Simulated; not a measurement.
**Levels of theory for the phonons of LiVO2 (R-3m)**

Wanted: the same phonon run on LiVO2 (R-3m) at several levels of theory.

Main program and level: unnamed code; DFT PBEsol+U, scalar-relativistic, plane waves, PAW; PAW set soft_1, in the first sound run; inputs show where later runs differ.

**1. Starting point**

Symmetry: R-3m, No. 166, trigonal system. Conventional cell: a = 2.837 Å, b = 2.837 Å, c = 14.773 Å, α = 90.00°, β = 90.00°, γ = 120.00°. Li has 6 O at 2.12 Å nearest. Nearest to V lie 6 O at 1.98 Å. O has 3 V at 1.98 Å and 3 Li at 2.12 Å nearest. Farther neighbours and most contacts between anions are not listed.

Coordinates:

```cif
data_structure
_symmetry_space_group_name_H-M 'P 1'
_symmetry_Int_Tables_number 1
_cell_length_a 5.1898
_cell_length_b 5.1898
_cell_length_c 5.1898
_cell_angle_alpha 31.728
_cell_angle_beta 31.728
_cell_angle_gamma 31.728
_cell_volume 34.33
loop_
_atom_site_label
_atom_site_type_symbol
_atom_site_fract_x
_atom_site_fract_y
_atom_site_fract_z
_atom_site_occupancy
Li1 Li 0.00000 0.00000 0.00000 1
V2 V 0.50000 0.50000 0.50000 1
O3 O 0.24180 0.24180 0.24180 1
O4 O 0.75820 0.75820 0.75820 1
```

**2. A magnetic order at the starting cell, 4 atoms**

Phonons depend on the magnetic state, so simple orders are compared first, at the starting cell. This run starts ferromagnetic.

The input, input.yaml:

```yaml
crystal:
  lattice:
    - [1.41865, 0.8190579594, 4.9244666667]
    - [-1.41865, 0.8190579594, 4.9244666667]
    - [0.0, -1.6381159188, 4.9244666667]
  atoms:
    - { symbol: Li, position: [0.0, 0.0, 0.0] }
    - { symbol: V, position: [0.5, 0.5, 0.5], spin: 2.0 }
    - { symbol: O, position: [0.2418, 0.2418, 0.2418] }
    - { symbol: O, position: [0.7582, 0.7582, 0.7582] }
kpoints:
  mp_grid: { grid: [12, 12, 12] }
hamiltonian:
  xc: pbesol
  hubbard:
    sites: [{ species: V, l: d, u_eff: 3.25 }]
    projectors: ortho-atomic
  pseudopotentials: { kind: paw, paw: { folder: soft_1 }, xc_functional: pbe }
scf:
  occupations: { method: gaussian, width: 0.05 }
  max_iter: 100
output:
  forces: true
  stress: true
  eigenvalues: true
  populations: true
magnetization:
  spin_polarized: true
```

Run with:

```sh
dft run input.yaml --threads 4 --pin off --max-ram 16384MiB --backend cpu --events-out ev --progress --plain --runs-dir out
```

Numbers of over 12 decimals in the logs are rounded to 6 here.

The program printed:

```text
[...]
k-point 188 ↓: bands = [... 10 lower, 6.8695, 8.8801, 8.8801, 14.1322, 14.5335, 14.5335, 16.3341, 16.3341, ... 1 higher]
Occupation matrices written to <dir>
--- Löwdin populations: 4 sites ---
  site symbol       q [e]    m [muB]
     0     Li      2.2731     0.0040
     1      V     11.7450     1.9598
     2      O      6.9056     0.0125
     3      O      6.9056     0.0125
  spilling = 0.006096 (of n_electrons = 28.000000)
[key lines of the parts left out:]
SCF converged after 16 iterations
Magnetization: 2.0000 μB (15.0000 up, 13.0000 down)
Free energy (F): -4211.596837 eV
Fermi energy:    11.897265 eV
P = ⅓ Tr σ = 13.5507 GPa (135.507 kbar)
```

Run time: 40 s. Hardware: 4 threads of Arm Neoverse V1, shared host; peak memory 1.8 GiB.

Numbers from this step:

```
magnetization          : 2.000 μB
absolute magnetization : 2.045 μB
site moments           : -8.16e-4, 1.498, 0.01808, 0.01808 μB
pressure               : 13.55 GPa
gap on the k-mesh      : 1.657 eV
volume per atom        : 8.583 Å³
gap by spin            : 1.657, 3.917 eV
direct gap on mesh     : 1.659 eV
```

At this level the gap is 1.66 eV on the k-mesh of the self-consistent run, which can miss the band edges. The cell carries a net spin moment of 2.00 μB and an absolute one of 2.04 μB.

**3. A magnetic order at the starting cell, 8 atoms**

Phonons depend on the magnetic state, so simple orders are compared first, at the starting cell. This run starts antiferromagnetic, q = (0.5, 0.5, 0.5).

System of this step: LiVO2 (R-3m). Symmetry: R-3m, No. 166, trigonal system. The conventional cell has a = 2.837 Å, b = 2.837 Å, c = 14.773 Å, α = 90.00°, β = 90.00°, γ = 120.00°. Nearest to Li lie 6 O at 2.12 Å. Nearest to V lie 6 O at 1.98 Å. Nearest to O lie 3 V at 1.98 Å and 3 Li at 2.12 Å. Farther neighbours and most contacts between anions are not listed.

input.yaml, the sections that differ from step 2:

```yaml
crystal:
  lattice:
    - [2.8373, 0.0, 0.0]
    - [1.41865, 2.4571738782, 0.0]
    - [1.41865, -0.8190579594, 9.8489333334]
  atoms:
    - { symbol: Li, position: [0.0, 0.0, 0.0] }
    - { symbol: Li, position: [0.0, 0.5, 0.5] }
    - { symbol: V, position: [0.5, 0.25, 0.75], spin: 2.0 }
    - { symbol: V, position: [0.5, 0.75, 0.25], spin: -2.0 }
    - { symbol: O, position: [0.7582, 0.1209, 0.3627] }
    - { symbol: O, position: [0.7582, 0.6209, 0.8627] }
    - { symbol: O, position: [0.2418, 0.3791, 0.1373] }
    - { symbol: O, position: [0.2418, 0.8791, 0.6373] }
# kpoints, hamiltonian, scf, output, magnetization: as in step 2
```

The program printed:

```text
[...]
Crystal: 8 atoms, lattice volume = 68.664 Å³
Basis set: ecut = 420 eV, 1353 PW (Γ), exchange–correlation on 40×40×144 points (8 copies of the dense FFT grid, shifted against one another)
Bands: 38, of which v1, the nominal top of the filled ones, is band 28 counted from 1 (27 counted from 0)
Symmetry: 12 space group operations
[...]
Occupation matrices written to <dir>
--- Löwdin populations: 8 sites ---
  site symbol       q [e]    m [muB]
     0     Li      2.2731     0.0000
     1     Li      2.2731     0.0000
     2      V     11.7454     1.9589
     3      V     11.7454    -1.9589
     4      O      6.9054    -0.0127
     5      O      6.9054     0.0127
     6      O      6.9054    -0.0127
     7      O      6.9054     0.0127
  spilling = 0.006095 (of n_electrons = 56.000000)
[key lines of the parts left out:]
SCF converged after 16 iterations
Magnetization: 0.0000 μB (28.0000 up, 28.0000 down)
Free energy (F): -8423.195933 eV
Fermi energy:    11.892017 eV
P = ⅓ Tr σ = 13.5162 GPa (135.162 kbar)
```

Elapsed: 2.7 min, on 4 threads; peak memory 6 GiB; 10 min of CPU time.

At this level the gap is 1.67 eV on the k-mesh of the self-consistent run, which can miss the band edges. The cell carries a net spin moment of 0.00 μB and an absolute one of 4.08 μB, so the moments cancel.

**4. A magnetic order at the starting cell, 8 atoms (run 2)**

Phonons depend on the magnetic state, so simple orders are compared first, at the starting cell. This run starts antiferromagnetic, q = (0, 0, 0.5).

input.yaml, the sections that differ from step 3:

```yaml
crystal:
  lattice:
    - [2.8373, 0.0, 0.0]
    - [0.0, 4.9143477564, 0.0]
    - [1.41865, 0.8190579594, 4.9244666667]
  atoms:
    - { symbol: Li, position: [0.0, 0.0, 0.0] }
    - { symbol: Li, position: [0.5, 0.5, 0.0] }
    - { symbol: V, position: [0.25, 0.75, 0.5], spin: 2.0 }
    - { symbol: V, position: [0.75, 0.25, 0.5], spin: -2.0 }
    - { symbol: O, position: [0.6373, 0.8791, 0.7254] }
    - { symbol: O, position: [0.1373, 0.3791, 0.7254] }
    - { symbol: O, position: [0.8627, 0.6209, 0.2746] }
    - { symbol: O, position: [0.3627, 0.1209, 0.2746] }
kpoints:
  mp_grid: { grid: [10, 6, 10] }
# hamiltonian, scf, output, magnetization: as in step 3
```

The program printed:

```text
[...]
Crystal: 8 atoms, lattice volume = 68.664 Å³
Basis set: ecut = 420 eV, 1341 PW (Γ), exchange–correlation on 40×72×72 points (8 copies of the dense FFT grid, shifted against one another)
Bands: 38, of which v1, the nominal top of the filled ones, is band 28 counted from 1 (27 counted from 0)
Symmetry: 4 space group operations
[...]
Occupation matrices written to <dir>
--- Löwdin populations: 8 sites ---
  site symbol       q [e]    m [muB]
     0     Li      2.2738     0.0000
     1     Li      2.2738     0.0000
     2      V     11.7464     1.8568
     3      V     11.7464    -1.8568
     4      O      6.9044    -0.0078
     5      O      6.9044     0.0078
     6      O      6.9044    -0.0078
     7      O      6.9044     0.0078
  spilling = 0.006109 (of n_electrons = 56.000000)
[key lines of the parts left out:]
SCF converged after 18 iterations
Magnetization: 0.0000 μB (28.0000 up, 28.0000 down)
Free energy (F): -8423.320838 eV
Fermi energy:    11.655833 eV
P = ⅓ Tr σ = 12.2792 GPa (122.792 kbar)
```

The job ended after 95 s (4 threads; peak memory 3.9 GiB).

The cell carries a net spin moment of 0.00 μB and an absolute one of 3.88 μB, so the moments cancel.

**5. A magnetic order at the starting cell, 8 atoms (run 3)**

Phonons depend on the magnetic state, so simple orders are compared first, at the starting cell. This run starts antiferromagnetic, q = (0.5, 0.5, 0).

input.yaml, the sections that differ from step 4:

```yaml
crystal:
  lattice:
    - [2.8373, 0.0, 0.0]
    - [0.0, 4.9143477564, 0.0]
    - [0.0, -1.6381159188, 4.9244666667]
  atoms:
    - { symbol: Li, position: [0.0, 0.0, 0.0] }
    - { symbol: Li, position: [0.5, 0.5, 0.0] }
    - { symbol: V, position: [0.0, 0.5, 0.5], spin: 2.0 }
    - { symbol: V, position: [0.5, 0.0, 0.5], spin: -2.0 }
    - { symbol: O, position: [0.0, 0.2418, 0.7254] }
    - { symbol: O, position: [0.5, 0.7418, 0.7254] }
    - { symbol: O, position: [0.0, 0.7582, 0.2746] }
    - { symbol: O, position: [0.5, 0.2582, 0.2746] }
kpoints:
  mp_grid: { grid: [10, 6, 6] }
# hamiltonian, scf, output, magnetization: as in step 4
```

The program printed:

```text
[...]
Crystal: 8 atoms, lattice volume = 68.664 Å³
Basis set: ecut = 420 eV, 1347 PW (Γ), exchange–correlation on 40×72×72 points (8 copies of the dense FFT grid, shifted against one another)
Bands: 38, of which v1, the nominal top of the filled ones, is band 28 counted from 1 (27 counted from 0)
Symmetry: 4 space group operations
[...]
Occupation matrices written to <dir>
--- Löwdin populations: 8 sites ---
  site symbol       q [e]    m [muB]
     0     Li      2.2739    -0.0038
     1     Li      2.2739     0.0038
     2      V     11.7464     1.8572
     3      V     11.7464    -1.8572
     4      O      6.9044     0.0078
     5      O      6.9044    -0.0078
     6      O      6.9044     0.0078
     7      O      6.9044    -0.0078
  spilling = 0.006109 (of n_electrons = 56.000000)
[key lines of the parts left out:]
SCF converged after 18 iterations
Magnetization: 0.0000 μB (28.0000 up, 28.0000 down)
Free energy (F): -8423.321040 eV
Fermi energy:    11.669128 eV
P = ⅓ Tr σ = 12.2775 GPa (122.775 kbar)
```

The job ended after 57 s (4 threads; peak memory 2.5 GiB).

The cell carries a net spin moment of 0.00 μB and an absolute one of 3.88 μB, so the moments cancel.

**6. Side by side**

Times are for 4 threads of Arm Neoverse V1, shared host. The series side by side:

```csv
no.,k-mesh,magnetization (μB),absolute magnetization (μB),pressure (GPa),gap on the k-mesh (eV),direct gap on mesh (eV),time,memory (GiB)
1,12×12×12,2.000,2.045,13.55,1.657,1.659,40 s,1.8
2,12×12×12,0,4.083,13.52,1.665,1.676,2.7 min,6.0
3,10×6×10,0,3.879,12.28,1.578,1.967,95 s,3.9
4,10×6×6,0,3.879,12.28,1.452,1.982,57 s,2.5
```

**7. The orders compared**

An antiferromagnetic start is carried into the relaxation if it ends more than 3 meV per atom below the ferromagnetic start.

Numbers from this step:

- start carried on: antiferromagnetic, q = (0.5, 0.5, 0)

Orders, by row:

| starting order | atoms | energy from the first start (meV/atom) | largest moment (μB) | gap on mesh (eV) | net moment of the cell (μB) | order kept |
| --- | --- | --- | --- | --- | --- | --- |
| ferromagnetic | 4 | 0 | 1.5 | 1.66 | 2 | yes |
| antiferromagnetic, q = (0.5, 0.5, 0.5) | 8 | -0.3 | 1.5 | 1.67 | 0 | yes |
| antiferromagnetic, q = (0, 0, 0.5) | 8 | -15.9 | 1.43 | 1.58 | 0 | yes |
| antiferromagnetic, q = (0.5, 0.5, 0) | 8 | -15.9 | 1.43 | 1.45 | 0 | yes |

The start carried on is the antiferromagnetic, q = (0.5, 0.5, 0) one.

**8. Coarse relaxation**

The start is far from rest, so a relaxation with loose tolerances brings it close first.

input.yaml, the sections that differ from step 5:

```yaml
crystal:
  lattice:
    - [2.8373, 0.0, 0.0]
    - [0.0, 4.9143477564, 0.0]
    - [0.0, -1.6381159188, 4.9244666667]
  atoms:
    - { symbol: Li, position: [0.0, 0.0, 0.0] }
    - { symbol: Li, position: [0.5, 0.5, 0.0] }
    - { symbol: V, position: [0.0, 0.5, 0.5], spin: 1.58 }
    - { symbol: V, position: [0.5, 0.0, 0.5], spin: -1.58 }
    - { symbol: O, position: [0.0, 0.2418, 0.7254] }
    - { symbol: O, position: [0.5, 0.7418, 0.7254] }
    - { symbol: O, position: [0.0, 0.7582, 0.2746] }
    - { symbol: O, position: [0.5, 0.2582, 0.2746] }
kpoints:
  mp_grid: { grid: [8, 4, 4] }
scf:
  occupations: { method: gaussian, width: 0.1 }
relax:
  adjacent_minimum: "off"
  f_tol: 0.05
  max_steps: 80
  cell: { stress_tol: 0.5 }
# hamiltonian, output, magnetization: as in step 5
```

The program printed:

```text
[...]
Crystal: 8 atoms, lattice volume = 68.664 Å³
Basis set: ecut = 420 eV, 1347 PW (Γ), exchange–correlation on 40×72×72 points (8 copies of the dense FFT grid, shifted against one another)
Bands: 38, of which v1, the nominal top of the filled ones, is band 28 counted from 1 (27 counted from 0)
Symmetry: 4 space group operations
[...]
--- Löwdin populations: 8 sites ---
  site symbol       q [e]    m [muB]
     0     Li      2.2778    -0.0038
     1     Li      2.2778     0.0038
     2      V     11.7159     1.9067
     3      V     11.7159    -1.9067
     4      O      6.9161     0.0102
     5      O      6.9161    -0.0102
     6      O      6.9161     0.0102
     7      O      6.9161    -0.0102
  spilling = 0.006224 (of n_electrons = 56.000000)
[key lines of the parts left out:]
SCF converged after 4 iterations
Magnetization: 0.0000 μB (28.0000 up, 28.0000 down)
Free energy (F): -8423.574680 eV
Fermi energy:    10.843673 eV
P = ⅓ Tr σ = -0.0157 GPa (-0.157 kbar)
```

Elapsed: 34 s, on 4 threads; peak memory 0.64 GiB.

Relaxation path:

```csv
step,energy less that of the first step (eV),largest force component (eV/Å),pressure (GPa),volume (Å³)
1,0.0000,1.0085,12.28,68.66
2,-0.2059,0.4037,4.58,70.09
3,-0.2351,0.1023,0.69,71.09
4,-0.2369,0.0417,-0.07,71.37
5*,-0.2525,0.0411,0.25,71.37
6,-0.2528,0.0142,-0.02,71.55
7*,-0.2535,0.0143,-0.02,71.55
```

Relaxation steps marked * repeat the geometry before them on a plane-wave basis chosen anew for their cell, so energy and pressure can jump there.

Forces are held to the 4 operations that the run works with; a distortion that breaks them can't arise in this run.

| cell as run | before | after | change |
| --- | --- | --- | --- |
| a (Å) | 2.837 | 2.914 | +2.7 % |
| b (Å) | 4.914 | 5.078 | +3.3 % |
| c (Å) | 5.190 | 5.141 | -0.9 % |
| α (°) | 108.40 | 109.89 | +1.4 % |
| volume (Å³/atom) | 8.58 | 8.94 | +4.2 % |

The atoms that moved most (Å, as changes of fractional coordinates times the final cell):

```csv
atom,dx,dy,dz,length
O5,0.000,-0.022,0.030,0.037
O6,0.000,-0.022,0.030,0.037
O8,0.000,0.022,-0.030,0.037
O7,0.000,0.022,-0.030,0.037
```

A gap read on the k-mesh alone can miss the band edges.

Numbers from this step:

- absolute magnetization: 4.009 μB
- site moments: -0.002447, 0.002447, 1.483, -1.483, 0.006177, -0.006177, 0.006177, -0.006177 μB
- pressure: -0.01566 GPa
- gap on the k-mesh: 1.459 eV
- volume per atom: 8.944 Å³
- gap by spin: 1.459, 1.459 eV
- direct gap on mesh: 2.107 eV

In this step the volume went from 8.58 to 8.94 Å³/atom.

**9. Bringing the structure to rest**

The cell and atoms are relaxed, since residual forces and stress would shift the frequencies.

input.yaml, the sections that differ from step 8:

```yaml
crystal:
  lattice:
    - [2.9143581219, 0.0, 0.0]
    - [0.0, 5.0780813818, -0.0288322861]
    - [0.0, -1.7215854473, 4.8446884348]
  atoms:
    - { symbol: Li, position: [0.0, 0.0, 0.0] }
    - { symbol: Li, position: [0.5, 0.5, 0.0] }
    - { symbol: V, position: [0.0, 0.5, 0.5], spin: 1.63 }
    - { symbol: V, position: [0.5, 0.0, 0.5], spin: -1.63 }
    - { symbol: O, position: [0.0, 0.2395681731, 0.7315714915] }
    - { symbol: O, position: [0.5, 0.7395681731, 0.7315714915] }
    - { symbol: O, position: [0.0, 0.7604318269, 0.2684285085] }
    - { symbol: O, position: [0.5, 0.2604318269, 0.2684285085] }
kpoints:
  mp_grid: { grid: [8, 6, 6] }
scf:
  occupations: { method: gaussian, width: 0.02 }
relax:
  adjacent_minimum: "off"
  f_tol: 0.005
  max_steps: 80
  cell: { stress_tol: 0.05 }
# hamiltonian, output, magnetization: as in step 8
```

The program printed:

```text
[...]
Crystal: 8 atoms, lattice volume = 71.554 Å³
Basis set: ecut = 420 eV, 1367 PW (Γ), exchange–correlation on 40×72×72 points (8 copies of the dense FFT grid, shifted against one another)
Bands: 38, of which v1, the nominal top of the filled ones, is band 28 counted from 1 (27 counted from 0)
Symmetry: 4 space group operations
[...]
--- Löwdin populations: 8 sites ---
  site symbol       q [e]    m [muB]
     0     Li      2.2778    -0.0038
     1     Li      2.2778     0.0038
     2      V     11.7158     1.9069
     3      V     11.7158    -1.9069
     4      O      6.9161     0.0102
     5      O      6.9161    -0.0102
     6      O      6.9161     0.0102
     7      O      6.9161    -0.0102
  spilling = 0.006223 (of n_electrons = 56.000000)
[key lines of the parts left out:]
SCF converged after 7 iterations
Magnetization: 0.0000 μB (28.0000 up, 28.0000 down)
Free energy (F): -8423.574811 eV
Fermi energy:    10.838587 eV
P = ⅓ Tr σ = 0.0043 GPa (0.043 kbar)
```

Run time: 38 s. Hardware: 4 threads; peak memory 0.91 GiB.

Little changed from the start: no atom moved by 0.005 Å and no cell edge by 0.1 %.

This step gave:

- absolute magnetization: 4.010 μB
- site moments: -0.002448, 0.002448, 1.483, -1.483, 0.006172, -0.006172, 0.006172, -0.006172 μB
- pressure: 0.004271 GPa
- gap on the k-mesh: 1.458 eV
- volume per atom: 8.949 Å³
- gap by spin: 1.458, 1.458 eV
- direct gap on mesh: 2.099 eV

In this step the volume went from 8.94 to 8.95 Å³/atom.

[end of part 1 of 4]

[Logs are printed without paths, hosts, clocks, repeated set-up lines and the standing remarks that a program may print on its own settings, such as how far it seeks lower states.]

[Hosts, paths, dates, database ids (printed as entryN), source tags and the programs' standing remarks are cut or masked in the printed files.]
